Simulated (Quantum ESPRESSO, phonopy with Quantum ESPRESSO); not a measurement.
## PmS (Fm-3m): two roads to the force constants

Do displaced supercells give the phonons of PmS (Fm-3m) that linear response gives?

Program: Quantum ESPRESSO 7.5. Level of theory: DFT PBE, scalar-relativistic, plane waves, PseudoDojo norm-conserving, 4f in core pseudopotentials. Results are calculated unless marked as measured.

**1. Set-up**

The structure is cubic, space group Fm-3m (No. 225). Conventional cell: a = 5.697 Å, b = 5.697 Å, c = 5.697 Å, α = 90.00°, β = 90.00°, γ = 90.00°. Nearest to Pm lie 6 S at 2.85 Å. Nearest to S lie 6 Pm at 2.85 Å. Farther neighbours and most contacts between anions are not listed.

Structure file:

```
Pm S
1.0
    -2.84848    0.00000    2.84848
     0.00000    2.84848    2.84848
    -2.84848    2.84848    0.00000
Pm S
1 1
Direct
  0.00000 0.00000 0.00000
  0.50000 0.50000 0.50000
```

**2. A first look**

Before anything dear is run, a loose run with smearing shows whether this is a metal and how far the cell is from rest.

probe.in reads:

```
&CONTROL
  calculation = 'scf'
  prefix      = 'x'
  outdir      = './tmp'
  pseudo_dir  = './pseudo'
  tprnfor     = .true.
  tstress     = .true.
  verbosity   = 'high'
/
&SYSTEM
  ibrav       = 2
  celldm(1)   = 10.76568016
  nat         = 2
  ntyp        = 2
  ecutwfc     = 44.0
  occupations = 'smearing'
  smearing    = 'gaussian'
  degauss     = 0.01
/
&ELECTRONS
  conv_thr         = 1.0d-07
  mixing_beta      = 0.7
  electron_maxstep = 100
/
ATOMIC_SPECIES
 Pm    144.9128  Pm.upf
 S      32.0600  S.upf
ATOMIC_POSITIONS crystal
 Pm     0.000000000   0.000000000   0.000000000
 S      0.500000000   0.500000000   0.500000000
K_POINTS automatic
 6 6 6 0 0 0
```

Started as:

```sh
> OMP_NUM_THREADS=1 mpirun -n 4 pw.x -nk 4 -in probe.in > probe.out
```

The log of the run:

```text
[banners, grids, parts of the stress and lines that vanish by symmetry left out]
Program PWSCF v.7.5
     bravais-lattice index     =            2
     lattice parameter (alat)  =      10.7657  a.u.
[...]
kinetic-energy cutoff     =      44.0000  Ry
     charge density cutoff     =     176.0000  Ry
     scf convergence threshold =      1.0E-07
[...]
Exchange-correlation= PBE
                           (   1   4   3   4   0   0   0)
[...]
48 Sym. Ops., with inversion, found
[...]
(     0          1          0      )
                  (     0          0          1      )
[...]
(  0.0000000  1.0000000  0.0000000 )
                  (  0.0000000  0.0000000  1.0000000 )
[...]
(     1          0         -1      )
                  (     0          0         -1      )
[...]
(  0.0000000 -1.0000000  0.0000000 )
[...]
(     0          1         -1      )
                  (     0          1          0      )
[...]
( -1.0000000  0.0000000  0.0000000 )
                  (  0.0000000  1.0000000  0.0000000 )
[...]
number of k points=    16  Gaussian smearing, width (Ry)=  0.0100
[...]
End of self-consistent calculation
[...]
the Fermi energy is    12.2871 ev
!    total energy              =    -100.40361123 Ry
[...]
convergence has been achieved in   8 iterations
[...]
atom    1 type  1   force =     0.00000000    0.00000000    0.00000000
     atom    2 type  2   force =     0.00000000    0.00000000    0.00000000
[...]
Total force =     0.000000     Total SCF correction =     0.000000
[...]
total   stress  (Ry/bohr**3)                   (kbar)     P=       -1.40
[...]
XML data file, charge density, pseudopotentials, collected wavefunctions

   JOB DONE.
```

The job ended after 15 s (4 MPI ranks of Arm Neoverse N1, shared host).

Numbers from this step:

| Property | Result |
| --- | --- |
| volume per atom | 23.11 Å³ |
| pressure | -0.1400 GPa |
| gap on the k-mesh | 0 eV |

No gap opens on this mesh, so smearing is kept; the start stands at -0.14 GPa.

**3. Relaxing the cell and atoms**

Frequencies change by per cents with a per cent of volume, so the structure is first brought to rest at this level of theory.

relax.in reads:

```
&CONTROL
  calculation   = 'vc-relax'
  prefix        = 'x'
  outdir        = './tmp'
  pseudo_dir    = './pseudo'
  tprnfor       = .true.
  tstress       = .true.
  forc_conv_thr = 2.0d-05
  etot_conv_thr = 1.0d-07
  nstep         = 40
/
&SYSTEM
  ibrav       = 2
  celldm(1)   = 10.76568016
  nat         = 2
  ntyp        = 2
  ecutwfc     = 44.0
  occupations = 'smearing'
  smearing    = 'mv'
  degauss     = 0.02
/
&ELECTRONS
  conv_thr         = 1.0d-11
  mixing_beta      = 0.7
  electron_maxstep = 100
/
&IONS
/
&CELL
  press_conv_thr = 0.1
/
ATOMIC_SPECIES
 Pm    144.9128  Pm.upf
 S      32.0600  S.upf
ATOMIC_POSITIONS crystal
 Pm     0.000000000   0.000000000   0.000000000
 S      0.500000000   0.500000000   0.500000000
K_POINTS automatic
 10 10 10 0 0 0
```

Started as:

```sh
> OMP_NUM_THREADS=1 mpirun -n 4 pw.x -nk 4 -in relax.in > relax.out
```

The log of the run:

```text
[banners, grids, parts of the stress and lines that vanish by symmetry left out]
[banner, memory and clock lines left out]
Program PWSCF v.7.5

[...]
kinetic-energy cutoff     =      44.0000  Ry
     charge density cutoff     =     176.0000  Ry
     scf convergence threshold =      1.0E-11
[...]
energy convergence thresh.=      1.0E-07
     force convergence thresh. =      2.0E-05
     press convergence thresh. =      1.0E-01
     Exchange-correlation= PBE
                           (   1   4   3   4   0   0   0)
[...]
48 Sym. Ops., with inversion, found
[...]
number of k points=    47  Marzari-Vanderbilt smearing, width (Ry)=  0.0200
[...]
End of self-consistent calculation
[...]
the Fermi energy is    12.2107 ev
!    total energy              =    -100.40121496 Ry
[...]
convergence has been achieved in  11 iterations
[...]
atom    1 type  1   force =     0.00000000    0.00000000   -0.00000000
     atom    2 type  2   force =    -0.00000000   -0.00000000    0.00000000
     Total force =     0.000000     Total SCF correction =     0.000000
[...]
total   stress  (Ry/bohr**3)                   (kbar)     P=       -0.43
[...]
number of bfgs steps    =   0
[...]
CELL_PARAMETERS (alat= 10.76568016)
[...]
ATOMIC_POSITIONS (crystal)
Pm              -0.0000000000        0.0000000000        0.0000000000
S                0.5000000000        0.5000000000        0.5000000000
[...]
New effective cutoffs (rho, wfc):  175.79   44.00
[...]
End of self-consistent calculation
[...]
the Fermi energy is    12.2135 ev
!    total energy              =    -100.40121512 Ry
[...]
convergence has been achieved in   3 iterations
[...]
atom    1 type  1   force =     0.00000000   -0.00000000   -0.00000000
     atom    2 type  2   force =     0.00000000   -0.00000000   -0.00000000
     Total force =     0.000000     Total SCF correction =     0.000000
[...]
total   stress  (Ry/bohr**3)                   (kbar)     P=       -0.24
[...]
number of bfgs steps    =   1
[...]
CELL_PARAMETERS (alat= 10.76568016)
[...]
ATOMIC_POSITIONS (crystal)
Pm              -0.0000000000       -0.0000000000       -0.0000000000
S                0.5000000000        0.5000000000        0.5000000000
[...]
New effective cutoffs (rho, wfc):  175.82   44.01
[...]
End of self-consistent calculation
[...]
the Fermi energy is    12.2167 ev
!    total energy              =    -100.40121518 Ry
[...]
convergence has been achieved in   5 iterations
[...]
atom    1 type  1   force =    -0.00000000    0.00000000    0.00000000
     atom    2 type  2   force =     0.00000000   -0.00000000   -0.00000000
     Total force =     0.000000     Total SCF correction =     0.000000
[...]
total   stress  (Ry/bohr**3)                   (kbar)     P=       -0.02
[...]
bfgs converged in   3 scf cycles and   2 bfgs steps
[...]
End of BFGS Geometry Optimization
     Final enthalpy           =    -100.4012151816 Ry
     File ./tmp/x.bfgs deleted, as requested
[...]
CELL_PARAMETERS (alat= 10.76568016)
[...]
ATOMIC_POSITIONS (crystal)
Pm              -0.0000000000       -0.0000000000       -0.0000000000
S                0.5000000000        0.5000000000        0.5000000000
[...]
Final scf calculation at the relaxed structure.
[...]
kinetic-energy cutoff     =      44.0000  Ry
     charge density cutoff     =     176.0000  Ry
     scf convergence threshold =      1.0E-13
[...]
press convergence thresh. =      1.0E-01
     Exchange-correlation= PBE
                           (   1   4   3   4   0   0   0)
[...]
48 Sym. Ops., with inversion, found
[...]
number of k points=    47  Marzari-Vanderbilt smearing, width (Ry)=  0.0200
[...]
c_bands:  1 eigenvalues not converged
     c_bands:  1 eigenvalues not converged
     c_bands:  1 eigenvalues not converged
     c_bands:  1 eigenvalues not converged
     c_bands:  1 eigenvalues not converged
     c_bands:  2 eigenvalues not converged
     c_bands:  1 eigenvalues not converged
[...]
End of self-consistent calculation
[...]
the Fermi energy is    12.2167 ev
!    total energy              =    -100.40121443 Ry
[...]
convergence has been achieved in  12 iterations
[...]
atom    1 type  1   force =     0.00000000    0.00000000    0.00000000
     atom    2 type  2   force =     0.00000000    0.00000000    0.00000000
     Total force =     0.000000     Total SCF correction =     0.000000
[...]
total   stress  (Ry/bohr**3)                   (kbar)     P=       -0.02
[...]
XML data file, charge density, pseudopotentials, collected wavefunctions
```

Run time: 64 s. Hardware: 4 MPI ranks.

Little changed from the start: no atom moved by 0.005 Å and no cell edge by 0.1 %.

The last row of the table of steps is pw.x's closing run on a basis chosen anew for the final cell, so its energy can jump.

This step gave:

- volume per atom: 23.10 Å³
- pressure: -0.002 GPa

**4. Self-consistent run for the response**

The response is built on this ground state, so it is converged far tighter than an energy would need. Smearing stays on, as the first look found no gap above 0.3 eV.

scf.in reads:

```
&CONTROL
  calculation = 'scf'
  prefix      = 'x'
  outdir      = './tmp'
  pseudo_dir  = './pseudo'
  tprnfor     = .true.
  tstress     = .true.
/
&SYSTEM
  ibrav       = 2
  celldm(1)   = 10.7640331
  nat         = 2
  ntyp        = 2
  ecutwfc     = 44.0
  occupations = 'smearing'
  smearing    = 'mv'
  degauss     = 0.02
/
&ELECTRONS
  conv_thr         = 1.0d-12
  mixing_beta      = 0.7
  electron_maxstep = 100
/
ATOMIC_SPECIES
 Pm    144.9128  Pm.upf
 S      32.0600  S.upf
ATOMIC_POSITIONS crystal
 Pm     0.000000000   0.000000000   0.000000000
 S      0.500000000   0.500000000   0.500000000
K_POINTS automatic
 10 10 10 0 0 0
```

Started as:

```sh
> OMP_NUM_THREADS=1 mpirun -n 4 pw.x -nk 4 -in scf.in > scf.out
```

The log of the run:

```text
[banners, grids, parts of the stress and lines that vanish by symmetry left out]
[banner, memory and clock lines left out]
Program PWSCF v.7.5

[...]
kinetic-energy cutoff     =      44.0000  Ry
     charge density cutoff     =     176.0000  Ry
     scf convergence threshold =      1.0E-12
[...]
Exchange-correlation= PBE
                           (   1   4   3   4   0   0   0)
[...]
48 Sym. Ops., with inversion, found
[...]
number of k points=    47  Marzari-Vanderbilt smearing, width (Ry)=  0.0200
[...]
End of self-consistent calculation
[...]
the Fermi energy is    12.2167 ev
!    total energy              =    -100.40121443 Ry
[...]
convergence has been achieved in  12 iterations
[...]
atom    1 type  1   force =     0.00000000    0.00000000    0.00000000
     atom    2 type  2   force =    -0.00000000    0.00000000   -0.00000000
     Total force =     0.000000     Total SCF correction =     0.000000
[...]
total   stress  (Ry/bohr**3)                   (kbar)     P=       -0.02
[...]
XML data file, charge density, pseudopotentials, collected wavefunctions
```

Run time: 34 s. Hardware: 4 MPI ranks; 81 s of CPU time.

The cell stands at -0.002 GPa, close enough for phonons.

(Part 1 of 3 ends here.)

[Host names and launcher messages were left out of these logs when they were recorded.]

[Logs are printed without paths, hosts, clocks, repeated set-up lines and the standing remarks that a program may print on its own settings, such as how far it seeks lower states.]

[Hosts, paths, dates, database ids (printed as entryN), source tags and the programs' standing remarks are cut or masked in the printed files.]
